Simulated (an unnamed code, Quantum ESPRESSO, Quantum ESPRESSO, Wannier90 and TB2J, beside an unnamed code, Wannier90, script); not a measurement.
**MnPd: exchange couplings from Wannier functions**

Aim: the exchange couplings of MnPd from a Wannier model by TB2J, checked against a sum over the plane-wave states themselves.

Method: PBE, plane waves, collinear spins, in Quantum ESPRESSO, Wannier90 and TB2J, beside the unnamed code.

In doubt: a PseudoDojo file used here is known to give poor structures and forces, which bears on pressures, cells, forces and phonons.

## 1. The structure

The structure is cubic, space group Pm-3m (No. 221). The conventional cell has a = 3.110 Å, b = 3.110 Å, c = 3.110 Å, α = 90.00°, β = 90.00°, γ = 90.00°. Mn has 8 Pd at 2.69 Å nearest. Pd has 8 Mn at 2.69 Å nearest. Farther neighbours are not listed.

The cell is taken from the Materials Project. The cell comes from a database of computed structures and need not be a phase that has been made.

## 2. The magnetic state

Isotropic couplings come from the two spin channels of a collinear state, so this run has no spin–orbit coupling. It also sets the energy scale for the windows.

Starting order: signs +− on the magnetic atoms.

Input file scf.in:

```
&control
  calculation = 'scf', prefix = 'w', outdir = './tmp', pseudo_dir = './pseudo'
/
&system
  ibrav = 0, nat = 4, ntyp = 3
  ecutwfc = 72
  occupations = 'smearing', smearing = 'fd', degauss = 0.003675
  nbnd = 55
  nspin = 2
  starting_magnetization(1) = 0.350
  starting_magnetization(2) = -0.350
/
&electrons
  conv_thr = 1e-09, mixing_beta = 0.4, mixing_mode = 'plain', electron_maxstep = 100
/
CELL_PARAMETERS angstrom
 3.11012508 0.00000000 0.00000000
 0.00000000 3.11012508 0.00000000
 0.00000000 0.00000000 6.22025016
ATOMIC_SPECIES
 Mn1 1.0 Mn.upf
 Mn2 1.0 Mn.upf
 Pd 1.0 Pd.upf
ATOMIC_POSITIONS crystal
 Mn1 0.00000000 0.00000000 0.00000000
 Mn2 0.00000000 0.00000000 0.50000000
 Pd 0.50000000 0.50000000 0.25000000
 Pd 0.50000000 0.50000000 0.75000000
K_POINTS automatic
 6 6 3 0 0 0
```

The run is started by

```sh
$ OMP_NUM_THREADS=1 mpirun -n 4 pw.x -nk 4 -in scf.in > scf.out
```

The program printed:

```text
[excerpt: banner, timings and solver notes left out]
Program PWSCF v.7.5 starts
     bravais-lattice index     =            0
     lattice parameter (alat)  =       5.8773  a.u.
     unit-cell volume          =     406.0319 (a.u.)^3
     number of atoms/cell      =            4
     number of atomic types    =            3
     number of electrons       =        66.00
     number of Kohn-Sham states=           55
     kinetic-energy cutoff     =      72.0000  Ry
     charge density cutoff     =     288.0000  Ry
     scf convergence threshold =      1.0E-09
     mixing beta               =       0.4000
     number of iterations used =            8  plain     mixing
     Exchange-correlation= PBE
                           (   1   4   3   4   0   0   0)
     celldm(1)=   5.877285  celldm(2)=   0.000000  celldm(3)=   0.000000
     celldm(4)=   0.000000  celldm(5)=   0.000000  celldm(6)=   0.000000
     crystal axes: (cart. coord. in units of alat)
               a(1) = (   1.000000   0.000000   0.000000 )
               a(2) = (   0.000000   1.000000   0.000000 )
               a(3) = (   0.000000   0.000000   2.000000 )
     reciprocal axes: (cart. coord. in units 2 pi/alat)
               b(1) = (  1.000000  0.000000  0.000000 )
               b(2) = (  0.000000  1.000000  0.000000 )
               b(3) = (  0.000000  0.000000  0.500000 )
     PseudoPot. # 1 for Mn read from file:
     ./pseudo/Mn.upf
     Pseudo is Norm-conserving + core correction, Zval = 15.0
     Generated using ONCVPSP code by D. R. Hamann
     PseudoPot. # 2 for Mn read from file:
     ./pseudo/Mn.upf
     Pseudo is Norm-conserving + core correction, Zval = 15.0
     Generated using ONCVPSP code by D. R. Hamann
     PseudoPot. # 3 for Pd read from file:
     ./pseudo/Pd.upf
     Pseudo is Norm-conserving + core correction, Zval = 18.0
     Generated using ONCVPSP code by D. R. Hamann
     atomic species   valence    mass     pseudopotential
     Mn1              15.00     1.00000     Mn( 1.00)
     Mn2              15.00     1.00000     Mn( 1.00)
     Pd               18.00     1.00000     Pd( 1.00)
     Starting magnetic structure
     atomic species   magnetization
     Mn1             0.350
     Mn2            -0.350
     Pd              0.000
[... cut ...]
    14.2819  14.6297  14.7254  15.3055  15.3821  15.7404  15.8739  16.8528
    17.0681  17.2711  18.8750  19.1659  19.6566  20.2414  21.2313  21.3705
    25.0780  25.0989  26.0831  26.1094  26.2572  26.2897  29.1683  29.5548
    30.3148  30.9503  32.8974  33.9378  38.8307  39.2069  41.6604
          k =-0.5000-0.5000 0.0000 (  4272 PWs)   bands (ev):
   -67.4093 -67.4063 -63.9477 -59.9796 -33.2023 -33.2023 -33.1872 -33.1655
   -33.1655 -33.1317 -32.8620 -32.7768 -32.7768 -28.6465 -28.5934 -28.5934
    11.8333  12.3217  12.9253  12.9253  12.9283  13.2050  13.2050  14.6428
    14.9321  14.9321  15.4375  15.5520  15.8626  15.8896  15.9099  17.0536
    17.4482  17.4482  18.5953  18.5953  19.3966  19.9832  23.3461  23.6904
    24.9865  24.9865  25.2475  25.2817  25.3220  25.3419  25.3419  25.5143
    31.8509  31.8509  32.8736  34.7397  38.5195  38.5195  39.4129
          k =-0.5000-0.5000 0.1667 (  4200 PWs)   bands (ev):
   -67.4084 -67.4069 -63.9477 -59.9796 -33.1989 -33.1989 -33.1733 -33.1690
   -33.1690 -33.1455 -32.8616 -32.7763 -32.7763 -28.6461 -28.5930 -28.5930
    12.0602  12.6580  12.6866  12.9519  12.9519  13.2926  13.2926  14.1475
    14.7745  14.7745  15.4569  15.5597  15.7228  15.8746  15.8982  16.9157
    16.9157  17.2137  19.3460  19.9575  19.9575  19.9913  22.4806  22.4806
    23.1458  23.4704  24.4830  24.6325  27.4289  28.0253  28.0253  28.0800
    30.6049  30.6049  30.6259  32.0186  39.9066  39.9066  42.2163
     the Fermi energy is    17.1552 ev
!    total energy              =    -977.66302393 Ry
     estimated scf accuracy    <          5.8E-10 Ry
     smearing contrib. (-TS)   =      -0.00238478 Ry
     internal energy E=F+TS    =    -977.66063915 Ry
     The total energy is F=E-TS. E is the sum of the following terms:
     one-electron contribution =    -360.34946444 Ry
     hartree contribution      =     218.22040599 Ry
     xc contribution           =    -158.10250567 Ry
     ewald contribution        =    -677.42907503 Ry
     total magnetization       =     0.00 Bohr mag/cell
     absolute magnetization    =     8.49 Bohr mag/cell
     convergence has been achieved in  14 iterations
     XML data file, charge density, pseudopotentials, collected wavefunctions
     Called by init_run:
     Called by electrons:
     Called by c_bands:
     Called by *egterg:
     Called by h_psi:
                                        0.00s GPU  (     455 calls)
     General routines
     Parallel routines
=------------------------------------------------------------------------------=
   JOB DONE.
=------------------------------------------------------------------------------=
=------------------------------------------------------------------------------=
   JOB DONE.
=------------------------------------------------------------------------------=
```

The job ended after 24 s (4 MPI ranks of Intel Xeon Platinum 8559C (Emerald Rapids), shared host).

Read from the output:

```yaml
fermi_energy: 17.16 eV
magnetization: 0 μB
absolute_magnetization: 8.49 μB
```

Spin moment in the sphere by atom:

```csv
atom,spin moment in the sphere (μB)
Mn1,3.95
Mn2,-3.95
Pd3,0.00
Pd4,0.00
```

The run ends antiferromagnetic, in the typed pattern.

## 3. Non-self-consistent run

This interface needs every point of a uniform mesh, without symmetry, and many empty states for the outer window.

Input file nscf.in:

```
&control
  calculation = 'nscf', prefix = 'w', outdir = './tmp', pseudo_dir = './pseudo', verbosity = 'low'
/
&system
  ibrav = 0, nat = 4, ntyp = 3
  ecutwfc = 72
  occupations = 'smearing', smearing = 'fd', degauss = 0.003675
  nbnd = 90
  nspin = 2
  starting_magnetization(1) = 0.350
  starting_magnetization(2) = -0.350
  nosym = .true., noinv = .true.
/
&electrons
  conv_thr = 1e-09, mixing_beta = 0.4, mixing_mode = 'plain', electron_maxstep = 100, diago_full_acc = .true.
/
CELL_PARAMETERS angstrom
 3.11012508 0.00000000 0.00000000
 0.00000000 3.11012508 0.00000000
 0.00000000 0.00000000 6.22025016
ATOMIC_SPECIES
 Mn1 1.0 Mn.upf
 Mn2 1.0 Mn.upf
 Pd 1.0 Pd.upf
ATOMIC_POSITIONS crystal
 Mn1 0.00000000 0.00000000 0.00000000
 Mn2 0.00000000 0.00000000 0.50000000
 Pd 0.50000000 0.50000000 0.25000000
 Pd 0.50000000 0.50000000 0.75000000
K_POINTS crystal
48
 0.0000000000 0.0000000000 0.0000000000 0.02083333
 0.0000000000 0.0000000000 0.3333333333 0.02083333
 0.0000000000 0.0000000000 0.6666666667 0.02083333
 ... (the rest of the uniform mesh)
```

The run is started by

```sh
$ OMP_NUM_THREADS=1 mpirun -n 4 pw.x -nk 4 -in nscf.in > nscf.out
```

The program printed:

```text
[excerpt: banner, timings and solver notes left out]
[banner, memory and clock lines left out]
     bravais-lattice index     =            0
     lattice parameter (alat)  =       5.8773  a.u.
     unit-cell volume          =     406.0319 (a.u.)^3
     number of atoms/cell      =            4
     number of atomic types    =            3
     number of electrons       =        66.00
     number of Kohn-Sham states=           90
     kinetic-energy cutoff     =      72.0000  Ry
     charge density cutoff     =     288.0000  Ry
[...]
39.1821  39.9537  43.3108  44.0339  44.1477  44.6681  45.2726  45.5189
    45.9908  47.0511  47.3098  48.4939  49.0285  49.2282  49.6935  50.0509
    51.1470  52.7399  54.3978  54.4797  56.2626  56.3170  57.7710  58.4155
    58.7493  59.7229  60.1137  60.4009  60.4251  61.0769  61.2974  61.3434
    62.3366  63.6719
     the Fermi energy is    17.1274 ev
     (compare with:    17.1552 eV, computed in scf)
     XML data file, pseudopotentials, collected wavefunctions
                                        0.00s GPU  (     947 calls)
                                        0.00s GPU  (     947 calls)
```

Run time: 62 s. Hardware: 4 MPI ranks.

## 4. The interface to Wannier90, spin up

Overlaps and projections are written for Wannier90; the same call with spin_component = 'down' serves the other channel.

Input file pw2wan.in:

```
&inputpp
  outdir = './tmp', prefix = 'w', seedname = 'w_up'
  write_mmn = .true., write_amn = .true., spin_component = 'up'
/
```

The run is started by

```sh
$ OMP_NUM_THREADS=1 mpirun -n 4 pw2wannier90.x -in pw2wan.in > pw2wannier90_up.out
```

The program printed:

```text
[excerpt: banner, timings and solver notes left out]
[banner, memory and clock lines left out]
     Reading nscf_save data
     ./tmp/w.save/
     IMPORTANT: XC functional enforced from input :
     Exchange-correlation= PBE
                           (   1   4   3   4   0   0   0)
     Any further DFT definition will be discarded
     Please, verify this is what you really want
     Reading collected, re-writing distributed wavefunctions
      Spin CASE ( up )
  Wannier mode is: standalone
  -----------------
  *** Reading nnkp
  -----------------
[...]
[... cut ...]
    0.500000    0.500000    1.500000  2  4  1    1.000000
    0.500000    0.500000    1.500000  2  5  1    1.000000
  Reading data about k-point neighbours
  All neighbours are found
  Opening pp-files
  *** Compute  A projections
  Number of local k points =       96
  AMN calculated
  ---------------
  *** Compute  M
  ---------------
  Number of local k points =       96
  MMN calculated
  *** Orbital terms are not computed
  *** SHC terms are not computed
  ----------------
  *** Write bands
  ----------------
  *** Plot info is not printed
  *** Parity info is not printed
  ------------
  *** Stop pp
  ------------
     Internal routines:
     Internal routines:
```

Elapsed: 14 s, on 4 MPI ranks; 55 s of CPU time.

## 5. Wannier90, spin up

The subspace is chosen for smoothness across the zone with the frozen states kept; with no localisation steps the functions are the projections of the trial orbitals on that subspace.

Input file w_up.win:

```
num_wann = 36
num_bands = 74
exclude_bands = 1-16
dis_win_max = 60.37
dis_froz_max = 19.16
dis_num_iter = 100
dis_conv_tol = 1e-7
dis_mix_ratio = 0.8
num_iter = 0
conv_tol = 1e-6
conv_window = 4
num_print_cycles = 50
guiding_centres = true
write_hr = true
write_xyz = true
begin projections
f=0.000000,0.000000,0.000000:s;p;d
f=0.000000,0.000000,0.500000:s;p;d
f=0.500000,0.500000,0.250000:s;p;d
f=0.500000,0.500000,0.750000:s;p;d
end projections
begin unit_cell_cart
ang
 3.11012508 0.00000000 0.00000000
 0.00000000 3.11012508 0.00000000
 0.00000000 0.00000000 6.22025016
end unit_cell_cart
begin atoms_frac
Mn 0.00000000 0.00000000 0.00000000
Mn 0.00000000 0.00000000 0.50000000
Pd 0.50000000 0.50000000 0.25000000
Pd 0.50000000 0.50000000 0.75000000
end atoms_frac
mp_grid = 4 4 3
begin kpoints
 0.0000000000 0.0000000000 0.0000000000
 0.0000000000 0.0000000000 0.3333333333
 0.0000000000 0.0000000000 0.6666666667
 ... (the rest of the uniform mesh)
end kpoints
```

The run is started by

```sh
$ OMP_NUM_THREADS=1 mpirun -n 4 wannier90.x w_up > wannier90_up.out
```

The program printed:

```text
[excerpt: banners, tables of k-points and intermediate centres left out]
                                    SYSTEM
                                    ------
                              Lattice Vectors (Ang)
                    a_1     3.110125   0.000000   0.000000
                    a_2     0.000000   3.110125   0.000000
                    a_3     0.000000   0.000000   6.220250
                   Unit Cell Volume:      60.16772  (Ang^3)
                        Reciprocal-Space Vectors (Ang^-1)
                    b_1     2.020236   0.000000   0.000000
[...]
 All done: wannier90 exiting
```

This step gave:

```
gauge-invariant spread : 23.88 Å²
diagonal spread        : 1.21e-4 Å²
off-diagonal spread    : 18.18 Å²
total spread           : 42.06 Å²
```

Interpolated by postw90 (geninterp) along a path through the zone, the model misses the run's bands near the Fermi energy by 16 meV r.m.s. (149 meV at most).

## 6. Wannier90, spin down

w_dn.win is the same file as w_up.win; the overlaps are those of the other spin channel.

The run is started by

```sh
$ OMP_NUM_THREADS=1 mpirun -n 4 wannier90.x w_dn > wannier90_dn.out
```

The program printed:

```text
[excerpt: banners, tables of k-points and intermediate centres left out]
                                    SYSTEM
                                    ------
                              Lattice Vectors (Ang)
                    a_1     3.110125   0.000000   0.000000
                    a_2     0.000000   3.110125   0.000000
                    a_3     0.000000   0.000000   6.220250
                   Unit Cell Volume:      60.16772  (Ang^3)
                        Reciprocal-Space Vectors (Ang^-1)
                    b_1     2.020236   0.000000   0.000000
[...]
 All done: wannier90 exiting
```

Numbers from this step:

```yaml
gauge_invariant_spread: 23.88 Å²
diagonal_spread: 1.21e-4 Å²
off_diagonal_spread: 18.18 Å²
total_spread: 42.06 Å²
```

Interpolated by postw90 (geninterp) along a path through the zone, the model misses the run's bands near the Fermi energy by 16 meV r.m.s. (149 meV at most).

(Part 1 of 2 ends here.)

[Logs and program files are shortened in this print: banners, set-up blocks, solver, clock and traceback lines can be left out without a mark of their own.]

[Logs are printed without paths, hosts, clocks, repeated set-up lines and the standing remarks that a program may print on its own settings, such as how far it seeks lower states.]

[Hosts, paths, dates, database ids (printed as entryN), source tags and the programs' standing remarks are cut or masked in the printed files.]

[Where a cell is said to come from a database of computed structures, the database is the Materials Project.]

[Lattice constants of own cells that a recipe calls measured were typed without a cited source.]
